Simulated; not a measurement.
# Cl_P in GaP (F-43m), charge 0

Wanted: the geometry of Cl_P at charge 0 in GaP (F-43m), and the states that it brings. We take a cell of 54 host atoms with 1 P taken out and 1 Cl put in.

Main program and level: unnamed code; plane-wave PAW DFT, r2SCAN and HSE06; relaxation and single points of a defect supercell.

Most raw output is cut from this account.

## 1. Set-up

The cell holds 54 atoms: 27 Ga, 26 P and 1 Cl. Its edges and angles: a = 11.565 Å, b = 11.565 Å, c = 11.565 Å, α = 60.0°, β = 60.0°, γ = 60.0°. It derives from GaP (space group F-43m). Nearest the centre at fractional (0.583, 0.583, 0.250): Cl26 at 0.00 Å, Ga33 at 2.36 Å, Ga45 at 2.36 Å, Ga49 at 2.36 Å, Ga51 at 2.36 Å, P8 at 3.85 Å, P20 at 3.85 Å, P10 at 3.85 Å.

Structure file:

```xyz
54
Lattice="0.0000 8.1774 8.1774 8.1774 0.0000 8.1774 8.1774 8.1774 0.0000" Properties=species:S:1:pos:R:3 pbc="T T T"
Ga    0.0000    0.0000    0.0000
P     4.0887    4.0887    4.0887
Ga    2.7258    2.7258    0.0000
P     6.8145    6.8145    4.0887
Ga    5.4517    5.4517    0.0000
P     9.5404    9.5404    4.0887
Ga    2.7258    0.0000    2.7258
P     6.8145    4.0887    6.8145
Ga    5.4516    2.7258    2.7258
P     9.5403    6.8145    6.8145
Ga    8.1774    5.4517    2.7258
P    12.2662    9.5404    6.8145
Ga    5.4517    0.0000    5.4517
P     9.5404    4.0887    9.5404
Ga    8.1774    2.7258    5.4517
P    12.2662    6.8145    9.5404
Ga   10.9033    5.4517    5.4517
P    14.9920    9.5404    9.5404
Ga    0.0000    2.7258    2.7258
P     4.0887    6.8145    6.8145
Ga    2.7258    5.4516    2.7258
P     6.8145    9.5403    6.8145
Ga    5.4517    8.1774    2.7258
P     9.5404   12.2662    6.8145
Ga    2.7258    2.7258    5.4516
Cl    6.8145    6.8145    9.5403
Ga    5.4516    5.4516    5.4516
P     9.5403    9.5403    9.5403
Ga    8.1774    8.1774    5.4516
P    12.2662   12.2662    9.5403
Ga    5.4517    2.7258    8.1774
P     9.5404    6.8145   12.2662
Ga    8.1774    5.4516    8.1774
P    12.2662    9.5403   12.2662
Ga   10.9033    8.1774    8.1774
P    14.9920   12.2662   12.2662
Ga    0.0000    5.4517    5.4517
P     4.0887    9.5404    9.5404
Ga    2.7258    8.1774    5.4517
P     6.8145   12.2662    9.5404
Ga    5.4517   10.9033    5.4517
P     9.5404   14.9920    9.5404
Ga    2.7258    5.4517    8.1774
P     6.8145    9.5404   12.2662
Ga    5.4516    8.1774    8.1774
P     9.5403   12.2662   12.2662
Ga    8.1774   10.9033    8.1774
P    12.2662   14.9920   12.2662
Ga    5.4517    5.4517   10.9033
P     9.5404    9.5404   14.9920
Ga    8.1774    8.1774   10.9033
P    12.2662   12.2662   14.9920
Ga   10.9033   10.9033   10.9033
P    14.9920   14.9920   14.9920
```

The host's dielectric constants go in as inputs: 10.68 for the electrons alone, 12.72 with the ions, computed on the host (DFPT, PBEsol).

The cell's shortest repeat is 11.6 Å.

## 2. Relaxation, r2SCAN

Each atom starts 0.05 Å or so off its site in a random direction: a symmetric start keeps its symmetry, and would miss off-centre moves and Jahn–Teller distortions. Forces are taken on a 2×2×2 shifted mesh.

Input file q0.relax/input.yaml:

```yaml
crystal:
  lattice:
    - [0.0, 2.7258125, 2.7258125]
    - [2.7258125, 0.0, 2.7258125]
    - [2.7258125, 2.7258125, 0.0]
  atoms:
    - { symbol: Ga, position: [0.0, 0.0, 0.0] }
    - { symbol: P, position: [0.75, 0.75, 0.75] }
  supercell: [3, 3, 3]
  defects: [{ substitution: { at: 25, symbol: Cl } }]
basis:
  ecutwfc: 500
  xc_grid: 2
hamiltonian:
  xc: r2scan
  pseudopotentials: { kind: paw, paw: { folder: soft_1 } }
kpoints:
  mp_grid: { grid: [2, 2, 2], shift: [0.5, 0.5, 0.5] }
scf:
  occupations: { method: fixed }
  max_iter: 60
output:
  forces: true
  charged_corrections:
    epsilon: 10.68
    static_epsilon: 12.72
    defect_position: [0.583333, 0.583333, 0.25]
relax:
  f_tol: 0.02
  max_steps: 60
  random_displacement: { amplitude: 0.05, seed: 7304 }
checkpoint:
  write: "../q0.relax.run"
  compress: false
  write_wavefunctions: true
  write_every: 100000
```

The run is started by

```
$ dft run input.yaml --threads 32 --pin off --max-ram 84787MiB --backend cuda --events-out ev --progress --plain --runs-dir out --max-vram 78GiB
```

It took 12 s on 1 × NVIDIA GB200 with 32 threads of Arm Neoverse V2, shared host; peak memory 3 GiB; 42 s of CPU time.

The steps of the relaxation:

```tsv
step	energy less that of the first step (eV)	largest force component (eV/Å)
1	0.0000	1.6157
2	-1.3945	0.6957
3	-1.6586	0.1530
4	-1.6958	0.1025
5	-1.7002	0.0325
6	-1.7015	0.0187
```

The atoms that moved most (Å, from the sites as typed, ahead of the random displacement, the mean shift of all atoms taken out):

```tsv
atom	dx	dy	dz	length
Ga51	0.160	0.160	0.160	0.277
Ga45	-0.140	0.155	-0.140	0.252
Ga49	-0.140	-0.140	0.155	0.251
Ga33	0.155	-0.140	-0.140	0.251
P14	0.008	-0.012	0.014	0.020
P36	0.014	-0.012	0.008	0.020
P10	0.008	0.014	-0.012	0.020
P48	-0.012	0.014	0.007	0.020
```

The largest force component ends at 0.0187 eV/Å, within the tolerance of 0.02 eV/Å. The energy fell by 1.70 eV, counted from the randomly displaced start.

Neighbours of Cl26 at the end:

```tsv
atom	distance (Å)
Ga33	2.611
Ga45	2.611
Ga49	2.611
Ga51	2.641
P20	3.863
P8	3.864
P30	3.864
P22	3.868
P28	3.868
P44	3.868
P38	3.868
P10	3.868
P32	3.868
P48	3.869
P14	3.869
P36	3.869
```

## 3. Single point

This run also reports how far each state near the gap is spread.

Input file q0.semi/input.yaml:

```yaml
crystal:
  checkpoint: "../q0.relax.run"
  host: checkpoint
basis:
  ecutwfc: 500
  xc_grid: 2
hamiltonian:
  xc: r2scan
  pseudopotentials: { kind: paw, paw: { folder: soft_1 } }
kpoints:
  mp_grid: { grid: [2, 2, 2], shift: [0.5, 0.5, 0.5] }
scf:
  occupations: { method: fixed }
  max_iter: 60
output:
  forces: true
  charged_corrections:
    epsilon: 10.68
    static_epsilon: 12.72
    defect_position: [0.583333, 0.583333, 0.25]
  eigenvalues: true
  eigenstates: { localisation: true }
checkpoint:
  read: "../q0.relax.run"
  write: "../q0.semi.run"
  compress: false
  write_wavefunctions: false
  write_every: 100000
```

Run time: 2.8 s. Hardware: 1 × NVIDIA GB200 with 32 threads; peak memory 2.1 GiB.

From eigenstates.tsv, first k-point; energies on the run's zero. The participation number counts the atoms that a state is spread over, of 54; bands count from 0.

```tsv
spin	band	energy (eV)	occupation	participation	largest share on	share
both	238	5.907	2.00	40.6	P52	0.04
both	239	6.087	2.00	42.4	P52	0.04
both	240	6.088	2.00	42.4	P52	0.04
both	241	6.633	2.00	39.0	P18	0.04
both	242	6.634	2.00	39.0	P42	0.04
both	243	8.355	2.00	17.6	Ga33	0.10
both	244	8.941	0.00	47.9	P6	0.03
both	245	8.995	0.00	52.4	Ga45	0.03
both	246	8.995	0.00	52.3	Ga33	0.04
both	247	8.996	0.00	36.0	Ga51	0.08
both	248	9.268	0.00	42.7	Ga51	0.05
```

Under r2SCAN at the first k-point of a 2×2×2 shifted mesh, the highest filled state is spread over 18 of 54 atoms, and the lowest empty one, 0.59 eV above it, is spread over 48 of 54 atoms.

## 4. Single point, HSE06

Exact exchange opens the gap and lessens the self-interaction that spreads bound carriers; this run is a single point, since a relaxation would cost many times more. This run also reports how far each state near the gap is spread.

q0.hybm/input.yaml, as its differences from q0.semi/input.yaml of step 3:

```diff
@@ -4,6 +4,6 @@
 basis:
-  ecutwfc: 500
+  ecutwfc: 420
   xc_grid: 2
 hamiltonian:
-  xc: r2scan
+  xc: hse06
   pseudopotentials: { kind: paw, paw: { folder: soft_1 } }
@@ -23,4 +23,3 @@
 checkpoint:
-  read: "../q0.relax.run"
-  write: "../q0.semi.run"
+  write: "../q0.hybm.run"
   compress: false
```

Run time: 27 s. Hardware: 1 × NVIDIA GB200 with 32 threads; peak memory 4.1 GiB.

Under HSE06 at a 2×2×2 shifted mesh the largest force component on this structure is 0.04 eV/Å.

Under HSE06 at the first k-point of a 2×2×2 shifted mesh, the highest filled state is spread over 17 of 54 atoms, and the lowest empty one, 0.74 eV above it, is spread over 49 of 54 atoms.

## 5. Summary of results

| Property | Result |
| --- | --- |
| charge | 0 |
| total moment | none, the run has no spin polarisation |
| energy gained in the first finished relaxation of this state as set up | 1.70 eV, from the randomly displaced start |
| largest displacement from the ideal sites (r2SCAN) | 0.28 Å |
| neighbours of Cl26 (r2SCAN) | Ga 2.61, Ga 2.61, Ga 2.61, Ga 2.64, P 3.86, P 3.86, P 3.86, P 3.87, P 3.87, P 3.87, P 3.87, P 3.87, P 3.87, P 3.87 Å |
| move of Cl26 off its site | 0.00 Å |
| highest filled state at the first k-point (r2SCAN, 2×2×2 shifted mesh) | spread over 18 of 54 atoms |
| lowest empty state at the first k-point (r2SCAN, 2×2×2 shifted mesh) | 0.59 eV above it, spread over 48 of 54 atoms |
| highest filled state at the first k-point (HSE06, 2×2×2 shifted mesh) | spread over 17 of 54 atoms |
| lowest empty state at the first k-point (HSE06, 2×2×2 shifted mesh) | 0.74 eV above it, spread over 49 of 54 atoms |

**Reading.** At charge 0 the cell relaxes by 1.70 eV from its start (a figure that depends in part on that start) in its first finished relaxation; after the last one (r2SCAN) atoms stand up to 0.28 Å from the ideal sites; at the first k-point (r2SCAN, 2×2×2 shifted mesh) the highest filled state is spread over 18 of 54 atoms and the lowest empty one lies 0.59 eV above it. place-levels (HSE06) holds charge 0 at 0 μB, and puts (+1/0) at 2.00 eV and (0/−1) at 2.38 eV (with band filling) above the valence top, with a gap of 2.29 eV. The energy fell by 1.702 eV from the randomly displaced start; against the sites as typed, Ga51 ends farthest off, by 0.28 Å, once the mean shift is taken out. Limits (r2SCAN results): r2SCAN makes the gap too small and tends to spread out bound carriers.

[Logs are printed without paths, hosts, clocks, repeated set-up lines and the standing remarks that a program may print on its own settings, such as how far it seeks lower states.]

[Hosts, paths, dates, database ids (printed as entryN), source tags and the programs' standing remarks are cut or masked in the printed files.]

[A defect's name tells the site on which it was built; relaxed atoms can leave that site.]

[For some hosts the program warned that the k-mesh of the response run may be too coarse for force constants and the static dielectric constant; such warnings are not shown here.]
